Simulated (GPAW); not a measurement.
# Cl K-edge XANES of ZrCl (P-3m1)

What does one-electron theory with a core hole give for the Cl K edge of ZrCl (P-3m1)?

Program: GPAW 26.7.0. Level of theory: X-ray absorption from dipole matrix elements to empty bands, plane-wave PAW LDA. Results are calculated unless marked as measured.

Report form: the programs' logs are mostly left out.

### Step 1. Set-up

Symmetry: P-3m1, No. 164, trigonal system. The conventional cell has a = 3.347 Å, b = 3.347 Å, c = 9.568 Å, α = 90.00°, β = 90.00°, γ = 120.00°. Nearest to Zr lie 3 Cl at 2.64 Å. Nearest to Cl lie 3 Zr at 2.64 Å. Farther neighbours and most contacts between anions are not listed.

Coordinates:

```cif
data_structure
_symmetry_space_group_name_H-M 'P 1'
_symmetry_Int_Tables_number 1
_cell_length_a 3.3472
_cell_length_b 3.3472
_cell_length_c 9.5681
_cell_angle_alpha 90.000
_cell_angle_beta 90.000
_cell_angle_gamma 120.000
_cell_volume 92.84
loop_
_atom_site_label
_atom_site_type_symbol
_atom_site_fract_x
_atom_site_fract_y
_atom_site_fract_z
_atom_site_occupancy
Zr1 Zr 0.33333 0.66667 0.36887 1
Zr2 Zr 0.66667 0.33333 0.63113 1
Cl3 Cl 0.33333 0.66667 0.81905 1
Cl4 Cl 0.66667 0.33333 0.18095 1
```

### Step 2. The field without a hole

The ground state comes first: it tells whether the system has a gap, which decides how the excited electron is treated.

Contents of scf.py:

```python
import numpy as np
from ase import Atoms
from ase.parallel import parprint, paropen
from gpaw import GPAW, PW, FermiDirac, Mixer, MixerDif, setup_paths
from gpaw.test import gen
setup_paths.insert(0, '.')
gen('Cl', name='nch1s', xcname='LDA', corehole=(1, 0, 0), write_xml=True)
from gpaw.mpi import world
world.barrier()

atoms = Atoms('Zr2Cl2',
    cell=[[3.34721105, 0, 0],
     [-1.67360552, 2.8987698, 0],
     [0, 0, 9.5681473]],
    scaled_positions=[[0.33333333, 0.66666667, 0.36887481],
     [0.66666667, 0.33333333, 0.63112519],
     [0.33333333, 0.66666667, 0.8190517],
     [0.66666667, 0.33333333, 0.1809483]],
    pbc=True)
atoms.calc = calc = GPAW(legacy_gpaw=True, mode=PW(430), xc='LDA', setups={2: 'nch1s'},
    kpts={'size': (9, 9, 3), 'gamma': True}, occupations=FermiDirac(0.05),
    charge=0, mixer=Mixer(0.1, 5, 50), maxiter=150,
    convergence={'density': 0.0001}, txt='scf.txt')
energy = atoms.get_potential_energy() + calc.get_reference_energy()
ef = calc.get_fermi_level()
out = dict(energy=energy, fermi=ef, forces=atoms.get_forces().tolist())
parprint(f'all-electron energy {energy:.4f} eV, Fermi level {ef:.4f} eV')
ev = np.array([[calc.get_eigenvalues(k, s) for k in range(len(calc.get_ibz_k_points()))] for s in range(calc.get_number_of_spins())])
out['homo'], out['lumo'], out['counts'] = ev[ev < ef].max(), ev[ev > ef].min(), sorted(set((ev < ef).sum((0, 2)).tolist()))
out['filled'] = (ev[:, 0] < ef).sum(1).tolist()
import json
with paropen('out.json', 'w') as f:
    json.dump(out, f)
```

On the command line:

```console
$ OMP_NUM_THREADS=1 mpirun -n 4 gpaw python scf.py
```

Run time: 38 s. Hardware: 4 MPI ranks of Intel Xeon 6975P-C (Granite Rapids), shared host; peak memory 0.23 GiB.

The mesh shows no gap, so the system is treated as a metal and the core electron is put at the Fermi level (neutral cell).

### Step 3. Spectrum without a core hole, Cl atom 3

Without a hole the spectrum is the empty density of states of the right symmetry on the absorber, weighted by matrix elements. It needs only the small cell and serves as the baseline. The data set with a hole of occupation 0 only carries the core orbital.

The absorber has 3 Zr at 2.64 Å (pyramidal, site symmetry 3m).

Contents of xas.py:

```python
import numpy as np
from ase import Atoms
from ase.parallel import parprint, paropen
from gpaw import GPAW, PW, FermiDirac, Mixer, MixerDif, setup_paths
from gpaw.test import gen
setup_paths.insert(0, '.')
gen('Cl', name='nch1s', xcname='LDA', corehole=(1, 0, 0), write_xml=True)
from gpaw.mpi import world
world.barrier()

atoms = Atoms('Zr2Cl2',
    cell=[[3.34721105, 0, 0],
     [-1.67360552, 2.8987698, 0],
     [0, 0, 9.5681473]],
    scaled_positions=[[0.33333333, 0.66666667, 0.36887481],
     [0.66666667, 0.33333333, 0.63112519],
     [0.33333333, 0.66666667, 0.8190517],
     [0.66666667, 0.33333333, 0.1809483]],
    pbc=True)
atoms.calc = calc = GPAW(legacy_gpaw=True, mode=PW(430), xc='LDA', setups={2: 'nch1s'},
    kpts={'size': (12, 12, 4), 'gamma': True}, occupations=FermiDirac(0.1),
    charge=0, mixer=Mixer(0.1, 5, 50), maxiter=150,
    convergence={'density': 0.0001}, txt='scf.txt')
energy = atoms.get_potential_energy() + calc.get_reference_energy()
ef = calc.get_fermi_level()
out = dict(energy=energy, fermi=ef, forces=atoms.get_forces().tolist())
parprint(f'all-electron energy {energy:.4f} eV, Fermi level {ef:.4f} eV')
ev = np.array([[calc.get_eigenvalues(k, s) for k in range(len(calc.get_ibz_k_points()))] for s in range(calc.get_number_of_spins())])
out['homo'], out['lumo'], out['counts'] = ev[ev < ef].max(), ev[ev > ef].min(), sorted(set((ev < ef).sum((0, 2)).tolist()))
out['filled'] = (ev[:, 0] < ef).sum(1).tolist()

from ase.units import Ha
from gpaw.xas import dipole_matrix_elements
nb = int(calc.get_number_of_electrons() / 2) + 68
top, nb = nb, nb + 8 + nb // 12
nscf = calc.fixed_density(kpts={'size': (7, 7, 2), 'gamma': True}, nbands=nb,
    convergence={'bands': top, 'eigenstates': 1e-5}, maxiter=60, txt='nscf.txt')
cell = atoms.cell.array
ops = [cell.T @ U.T @ np.linalg.inv(cell.T) for U in nscf.wfs.kd.symmetry.op_scc]
E = np.arange(-25, 34, 0.1)
fwhm = np.interp(E, [4, 25], [0.9, 3.5])
Y, X, zero, highest = 0, 0, 1e9, 1e9
for spin in range(nscf.get_number_of_spins()):
    wfs = nscf.wfs
    A = dipole_matrix_elements(wfs.setups[2])
    eps = np.zeros((wfs.kd.nibzkpts, nb))
    d = np.zeros((3, A.shape[1], wfs.kd.nibzkpts, nb), complex)
    for kpt in wfs.kpt_u:
        if kpt.s == spin and 2 in kpt.P_ani:
            eps[kpt.k] = kpt.eps_n * Ha
            d[:, :, kpt.k] = (kpt.weight * wfs.nspins / 2) ** 0.5 * np.inner(A, kpt.P_ani[2])
    world.sum(eps)
    world.sum(d)
    T = np.einsum('amkn,bmkn->abkn', d, d.conj()).real
    T = sum(np.einsum('ai,ijkn,bj->abkn', R, T, R) for R in ops) / len(ops)
    empty = eps > ef
    zero, highest = min(zero, eps[empty].min()), min(highest, eps[:, top - 1].min())
    lines = [(eps, T, empty)] if spin == 0 else lines + [(eps, T, empty)]
for eps, T, empty in lines:
    f = np.einsum('aakn->akn', T).reshape(3, -1)
    x = eps.ravel() - zero
    w = np.interp(x, E, fwhm) / 2.35482
    g = np.exp(-0.5 * ((E[:, None] - x) / w) ** 2) / (w * (2 * np.pi) ** 0.5)
    Y = Y + (f * empty.ravel()) @ g.T
    X = X + (f * ~empty.ravel()) @ g.T
out.update(E=E.round(2).tolist(), xas=Y.tolist(), xes=X.tolist(), zero=zero, valid=highest - zero, nk=len(eps), nb=nb)
for i in range(0, len(E), 10):
    parprint(f'{E[i]:7.2f}', *(f'{v:10.3e}' for v in Y[:, i]))
import json
with paropen('out.json', 'w') as f:
    json.dump(out, f)
```

On the command line:

```console
$ OMP_NUM_THREADS=1 mpirun -n 4 gpaw python xas.py
```

Run time: 2 min. Hardware: 4 MPI ranks; peak memory 0.4 GiB.

The Cl K spectrum, Cl atom 3, no core hole (energy from the lowest empty level; intensity scaled to a mean of 1 over the first 20 eV; polarised curves are means over the symmetry-equivalent atoms):

```
E (eV)  isotropic  ε ⊥ c  ε ∥ c
  -2.0       0.00   0.00   0.00
  -1.4       0.00   0.00   0.00
  -0.8       0.01   0.00   0.01
  -0.2       0.09   0.09   0.08
   0.4       0.36   0.44   0.21
   1.0       0.85   1.12   0.31
   1.6       0.69   0.86   0.35
   2.2       0.83   0.74   1.01
   2.8       1.55   1.35   1.95
   3.4       1.83   1.71   2.06
   4.0       1.31   1.18   1.58
   4.6       0.50   0.45   0.60
   5.2       0.53   0.50   0.59
   5.8       1.01   0.86   1.30
   6.4       1.26   0.82   2.16
   7.0       1.15   0.69   2.07
   7.6       1.05   0.90   1.35
   8.2       1.34   1.36   1.29
   8.8       1.53   1.68   1.22
   9.4       1.45   1.72   0.91
  10.0       1.36   1.69   0.72
  10.6       1.20   1.49   0.60
  11.2       0.98   1.20   0.55
  11.8       0.87   1.02   0.59
  12.4       0.84   0.92   0.66
  13.0       0.80   0.84   0.72
  13.6       0.76   0.76   0.78
  14.2       0.74   0.69   0.84
  14.8       0.73   0.65   0.89
  15.4       0.74   0.65   0.92
  16.0       0.78   0.69   0.95
  16.6       0.84   0.76   1.01
  17.2       0.92   0.83   1.10
  17.8       0.99   0.90   1.17
  18.4       1.06   1.00   1.17
  19.0       1.10   1.09   1.13
  19.6       1.12   1.16   1.05
  20.2       1.10   1.18   0.95
  20.8       1.06   1.15   0.87
  21.4       1.01   1.09   0.84
  22.0       0.97   1.04   0.85
  22.6       0.96   0.99   0.89
  23.2       0.96   0.98   0.94
  23.8       0.97   0.97   0.96
  24.4       0.97   0.98   0.97
  25.0       0.98   0.99   0.98
  25.6       1.00   0.99   1.01
  26.2       1.01   1.00   1.05
  26.8       1.02   0.99   1.08
  27.4       1.02   0.98   1.11
  28.0       1.02   0.96   1.14
  28.6       1.02   0.95   1.17
  29.2       1.03   0.94   1.20
  29.8       1.03   0.94   1.22
  30.4       1.03   0.93   1.23
  31.0       1.01   0.91   1.21
  31.6       0.98   0.89   1.16
```

Main maxima below 24 eV (height): 1.2 eV (0.88), 3.4 eV (1.83), 6.5 eV (1.27), 8.8 eV (1.53) and 19.6 eV (1.12). A K edge sees empty p states; the first features are Cl p mixed into the empty d states of the Zr neighbours, and the broad ones above probably into the cations' higher empty bands.

The same matrix elements for filled bands give the Cl K emission of Cl atom 3 (ground-state approximation; energy from the lowest empty level, largest value 1):

```
E (eV)  emission
-24.00      0.00
-23.25      0.00
-22.50      0.00
-21.75      0.00
-21.00      0.00
-20.25      0.00
-19.50      0.00
-18.75      0.00
-18.00      0.00
-17.25      0.00
-16.50      0.00
-15.75      0.00
-15.00      0.00
-14.25      0.00
-13.50      0.00
-12.75      0.00
-12.00      0.00
-11.25      0.00
-10.50      0.00
 -9.75      0.00
 -9.00      0.00
 -8.25      0.00
 -7.50      0.02
 -6.75      0.32
 -6.00      0.70
 -5.25      1.00
 -4.50      0.78
 -3.75      0.34
 -3.00      0.02
 -2.25      0.06
 -1.50      0.08
 -0.75      0.05
  0.00      0.01
  0.75      0.00
  1.50      0.00
  2.25      0.00
  3.00      0.00
```

Emission maxima: -5.4 eV (1.00) and -1.6 eV (0.08).

### Step 4. Supercell without a hole, the energy reference

The photon energy needs a difference of total energies, so the cell and mesh of the coming hole run are first run without a hole.

scf.py, as its differences from that of step 2:

```diff
@@ -10,13 +10,25 @@
 
-atoms = Atoms('Zr2Cl2',
-    cell=[[3.34721105, 0, 0],
-     [-1.67360552, 2.8987698, 0],
-     [0, 0, 9.5681473]],
-    scaled_positions=[[0.33333333, 0.66666667, 0.36887481],
-     [0.66666667, 0.33333333, 0.63112519],
-     [0.33333333, 0.66666667, 0.8190517],
-     [0.66666667, 0.33333333, 0.1809483]],
+atoms = Atoms('Zr8Cl8',
+    cell=[[-3.34721105, -5.7975396, 0],
+     [-6.6944221, 0, 0],
+     [0, 0, -9.5681473]],
+    scaled_positions=[[0.66666667, 0.16666667, 0.63112519],
+     [0.66666667, 0.66666667, 0.63112519],
+     [0.16666667, 0.16666667, 0.63112519],
+     [0.16666667, 0.66666667, 0.63112519],
+     [0.83333333, 0.83333333, 0.36887481],
+     [0.83333333, 0.33333333, 0.36887481],
+     [0.33333333, 0.83333333, 0.36887481],
+     [0.33333333, 0.33333333, 0.36887481],
+     [0.66666667, 0.16666667, 0.1809483],
+     [0.66666667, 0.66666667, 0.1809483],
+     [0.16666667, 0.16666667, 0.1809483],
+     [0.16666667, 0.66666667, 0.1809483],
+     [0.83333333, 0.83333333, 0.8190517],
+     [0.83333333, 0.33333333, 0.8190517],
+     [0.33333333, 0.83333333, 0.8190517],
+     [0.33333333, 0.33333333, 0.8190517]],
     pbc=True)
-atoms.calc = calc = GPAW(legacy_gpaw=True, mode=PW(430), xc='LDA', setups={2: 'nch1s'},
-    kpts={'size': (9, 9, 3), 'gamma': True}, occupations=FermiDirac(0.05),
+atoms.calc = calc = GPAW(legacy_gpaw=True, mode=PW(430), xc='LDA', setups={8: 'nch1s'},
+    kpts={'size': (3, 3, 2), 'gamma': True}, occupations=FermiDirac(0.1),
     charge=0, mixer=Mixer(0.1, 5, 50), maxiter=150,
```

On the command line:

```console
$ OMP_NUM_THREADS=1 mpirun -n 4 gpaw python scf.py
```

Elapsed: 75 s, on 4 MPI ranks; peak memory 0.38 GiB; 5 min of CPU time.

Reference energy: -882549.605 eV with the cores included.

### Step 5. Spectrum with XCH, Cl atom 3

The holes are 6.7 Å apart. In GPAW the data set carries the hole's charge, so charge=0 means a charged cell and charge=-1 a neutral one. The excited electron is kept in the cell, where it fills the lowest empty states and screens the hole. After the field has converged, empty bands are computed with the density fixed and the dipole matrix elements are summed.

Contents of xas.py:

```python
import numpy as np
from ase import Atoms
from ase.parallel import parprint, paropen
from gpaw import GPAW, PW, FermiDirac, Mixer, MixerDif, setup_paths
from gpaw.test import gen
setup_paths.insert(0, '.')
gen('Cl', name='fch1s', xcname='LDA', corehole=(1, 0, 1), write_xml=True)
from gpaw.mpi import world
world.barrier()

atoms = Atoms('Zr8Cl8',
    cell=[[-3.34721105, -5.7975396, 0],
     [-6.6944221, 0, 0],
     [0, 0, -9.5681473]],
    scaled_positions=[[0.66666667, 0.16666667, 0.63112519],
     [0.66666667, 0.66666667, 0.63112519],
     [0.16666667, 0.16666667, 0.63112519],
     [0.16666667, 0.66666667, 0.63112519],
     [0.83333333, 0.83333333, 0.36887481],
     [0.83333333, 0.33333333, 0.36887481],
     [0.33333333, 0.83333333, 0.36887481],
     [0.33333333, 0.33333333, 0.36887481],
     [0.66666667, 0.16666667, 0.1809483],
     [0.66666667, 0.66666667, 0.1809483],
     [0.16666667, 0.16666667, 0.1809483],
     [0.16666667, 0.66666667, 0.1809483],
     [0.83333333, 0.83333333, 0.8190517],
     [0.83333333, 0.33333333, 0.8190517],
     [0.33333333, 0.83333333, 0.8190517],
     [0.33333333, 0.33333333, 0.8190517]],
    pbc=True)
atoms.calc = calc = GPAW(legacy_gpaw=True, mode=PW(430), xc='LDA', setups={8: 'fch1s'},
    kpts={'size': (3, 3, 2), 'gamma': True}, occupations=FermiDirac(0.1),
    charge=-1, mixer=Mixer(0.1, 5, 50), maxiter=150,
    convergence={'density': 0.0001}, txt='scf.txt')
energy = atoms.get_potential_energy() + calc.get_reference_energy()
ef = calc.get_fermi_level()
out = dict(energy=energy, fermi=ef, forces=atoms.get_forces().tolist())
parprint(f'all-electron energy {energy:.4f} eV, Fermi level {ef:.4f} eV')
ev = np.array([[calc.get_eigenvalues(k, s) for k in range(len(calc.get_ibz_k_points()))] for s in range(calc.get_number_of_spins())])
out['homo'], out['lumo'], out['counts'] = ev[ev < ef].max(), ev[ev > ef].min(), sorted(set((ev < ef).sum((0, 2)).tolist()))
out['filled'] = (ev[:, 0] < ef).sum(1).tolist()

from ase.units import Ha
from gpaw.xas import dipole_matrix_elements
nb = int(calc.get_number_of_electrons() / 2) + 263
top, nb = nb, nb + 8 + nb // 12
nscf = calc.fixed_density(kpts={'size': (4, 4, 2), 'gamma': True}, nbands=nb,
    convergence={'bands': top, 'eigenstates': 1e-5}, maxiter=60, txt='nscf.txt')
cell = atoms.cell.array
ops = [cell.T @ U.T @ np.linalg.inv(cell.T) for U in nscf.wfs.kd.symmetry.op_scc]
E = np.arange(-6, 34, 0.1)
fwhm = np.interp(E, [4, 25], [0.9, 3.5])
Y, X, zero, highest = 0, 0, 1e9, 1e9
for spin in range(nscf.get_number_of_spins()):
    wfs = nscf.wfs
    A = dipole_matrix_elements(wfs.setups[8])
    eps = np.zeros((wfs.kd.nibzkpts, nb))
    d = np.zeros((3, A.shape[1], wfs.kd.nibzkpts, nb), complex)
    for kpt in wfs.kpt_u:
        if kpt.s == spin and 8 in kpt.P_ani:
            eps[kpt.k] = kpt.eps_n * Ha
            d[:, :, kpt.k] = (kpt.weight * wfs.nspins / 2) ** 0.5 * np.inner(A, kpt.P_ani[8])
    world.sum(eps)
    world.sum(d)
    T = np.einsum('amkn,bmkn->abkn', d, d.conj()).real
    T = sum(np.einsum('ai,ijkn,bj->abkn', R, T, R) for R in ops) / len(ops)
    empty = eps > ef
    zero, highest = min(zero, eps[empty].min()), min(highest, eps[:, top - 1].min())
    lines = [(eps, T, empty)] if spin == 0 else lines + [(eps, T, empty)]
for eps, T, empty in lines:
    f = np.einsum('aakn->akn', T).reshape(3, -1)
    x = eps.ravel() - zero
    w = np.interp(x, E, fwhm) / 2.35482
    g = np.exp(-0.5 * ((E[:, None] - x) / w) ** 2) / (w * (2 * np.pi) ** 0.5)
    Y = Y + (f * empty.ravel()) @ g.T
    X = X + (f * ~empty.ravel()) @ g.T
out.update(E=E.round(2).tolist(), xas=Y.tolist(), xes=X.tolist(), zero=zero, valid=highest - zero, nk=len(eps), nb=nb)
for i in range(0, len(E), 10):
    parprint(f'{E[i]:7.2f}', *(f'{v:10.3e}' for v in Y[:, i]))
import json
with paropen('out.json', 'w') as f:
    json.dump(out, f)
```

On the command line:

```console
$ OMP_NUM_THREADS=1 mpirun -n 4 gpaw python xas.py
```

Elapsed: 7.4 min, on 4 MPI ranks; peak memory 0.74 GiB.

The Cl K spectrum, Cl atom 3, excited-electron core hole (neutral cell) (energy from the lowest empty level; intensity scaled to a mean of 1 over the first 20 eV; polarised curves are means over the symmetry-equivalent atoms):

```
E (eV)  isotropic  ε ⊥ c  ε ∥ c
 -2.00       0.00   0.00   0.00
 -1.25       0.00   0.00   0.00
 -0.50       0.03   0.04   0.01
  0.25       0.48   0.62   0.20
  1.00       0.96   1.08   0.72
  1.75       1.10   0.76   1.79
  2.50       1.42   1.27   1.71
  3.25       1.02   1.07   0.91
  4.00       0.47   0.48   0.44
  4.75       0.84   0.72   1.08
  5.50       1.48   1.03   2.37
  6.25       1.14   0.90   1.62
  7.00       1.05   1.11   0.92
  7.75       1.41   1.61   1.02
  8.50       1.41   1.77   0.70
  9.25       1.24   1.61   0.49
 10.00       0.91   1.14   0.45
 10.75       0.73   0.84   0.50
 11.50       0.68   0.68   0.68
 12.25       0.68   0.58   0.87
 13.00       0.72   0.60   0.95
 13.75       0.76   0.66   0.96
 14.50       0.82   0.75   0.97
 15.25       0.90   0.84   1.02
 16.00       0.98   0.91   1.11
 16.75       1.04   0.96   1.21
 17.50       1.12   1.05   1.25
 18.25       1.18   1.18   1.18
 19.00       1.19   1.27   1.04
 19.75       1.14   1.26   0.92
 20.50       1.07   1.16   0.88
 21.25       1.02   1.07   0.92
 22.00       1.00   1.00   1.00
 22.75       1.00   0.98   1.06
 23.50       1.02   0.98   1.09
 24.25       1.04   1.00   1.10
 25.00       1.06   1.03   1.13
 25.75       1.07   1.03   1.16
 26.50       1.07   1.01   1.20
 27.25       1.07   0.99   1.23
 28.00       1.06   0.97   1.25
 28.75       1.05   0.95   1.24
 29.50       1.03   0.93   1.21
 30.25       1.00   0.92   1.15
 31.00       0.96   0.91   1.07
 31.75       0.94   0.90   1.01
```

Main maxima below 24 eV (height): 1.0 eV (0.96), 2.4 eV (1.42), 5.6 eV (1.49), 8.1 eV (1.46) and 18.8 eV (1.19). 

The total-energy difference is 2826.20 eV. One term is added: -17.80 eV, since the hole is spin-paired here and a spin-polarised one costs that much less in the free atom (computed apart). The photon energy is then 2808.40 eV. The functional leaves an error in such absolute values: in the free atom LDA prices this hole 9.7 eV below PBE (computed apart), and PBE is itself good to a few eV.

### Step 6. Spectrum with HCH, Cl atom 3

The holes are 6.7 Å apart. The data set carries half a charge, which charge=0 leaves uncompensated but for the background. Half a hole is Slater's transition state, a compromise that weakens the attraction. After the field has converged, empty bands are computed with the density fixed and the dipole matrix elements are summed.

Changed against the first core-hole run: core hole from full to half.

xas.py, as its differences from that of step 5:

```diff
@@ -6,3 +6,3 @@
 setup_paths.insert(0, '.')
-gen('Cl', name='fch1s', xcname='LDA', corehole=(1, 0, 1), write_xml=True)
+gen('Cl', name='hch1s', xcname='LDA', corehole=(1, 0, 0.5), write_xml=True)
 from gpaw.mpi import world
@@ -31,5 +31,5 @@
     pbc=True)
-atoms.calc = calc = GPAW(legacy_gpaw=True, mode=PW(430), xc='LDA', setups={8: 'fch1s'},
+atoms.calc = calc = GPAW(legacy_gpaw=True, mode=PW(430), xc='LDA', setups={8: 'hch1s'},
     kpts={'size': (3, 3, 2), 'gamma': True}, occupations=FermiDirac(0.1),
-    charge=-1, mixer=Mixer(0.1, 5, 50), maxiter=150,
+    charge=0, mixer=Mixer(0.1, 5, 50), maxiter=150,
     convergence={'density': 0.0001}, txt='scf.txt')
```

Run time: 7.2 min. Hardware: 4 MPI ranks; peak memory 0.74 GiB; 29 min of CPU time.

```
E (eV)  first run  this run
  -2.0       0.00      0.00
  -1.0       0.00      0.00
   0.0       0.25      0.15
   1.0       0.96      0.83
   2.0       1.28      0.86
   3.0       1.20      1.75
   4.0       0.47      0.93
   5.0       1.11      0.48
   6.0       1.32      1.15
   7.0       1.05      1.17
   8.0       1.46      1.27
   9.0       1.31      1.48
  10.0       0.91      1.33
  11.0       0.71      0.97
  12.0       0.67      0.79
  13.0       0.72      0.72
  14.0       0.78      0.72
  15.0       0.87      0.77
  16.0       0.98      0.87
  17.0       1.07      0.97
  18.0       1.16      1.07
  19.0       1.19      1.16
  20.0       1.12      1.17
  21.0       1.03      1.09
  22.0       1.00      1.02
  23.0       1.01      0.99
  24.0       1.03      1.00
  25.0       1.06      1.03
  26.0       1.08      1.06
  27.0       1.07      1.08
  28.0       1.06      1.07
  29.0       1.04      1.07
  30.0       1.01      1.05
  31.0       0.96      1.02
  32.0       0.93      0.97
```

The scaled spectrum changes by 25 % r.m.s. A shift of +0.6 eV leaves 11 %. Another feature, at 3.0 eV (1.75), becomes the highest below 16 eV; the one at 5.6 eV (1.49) is now at 6.5 eV (1.29).

(Continued in part 2 of 2.)

[Logs are printed without paths, hosts, clocks, repeated set-up lines and the standing remarks that a program may print on its own settings, such as how far it seeks lower states.]

[Hosts, paths, dates, database ids (printed as entryN), source tags and the programs' standing remarks are cut or masked in the printed files.]

[Lists of maxima count a maximum above −3 eV only where it reaches 4 % of the highest in the window and stands out from its surroundings by 2 % of it (1.5 % where it reaches 55 %); shoulders and weaker maxima are passed over, and of the rest the first, up to two pre-edge ones and the few strongest are named.]
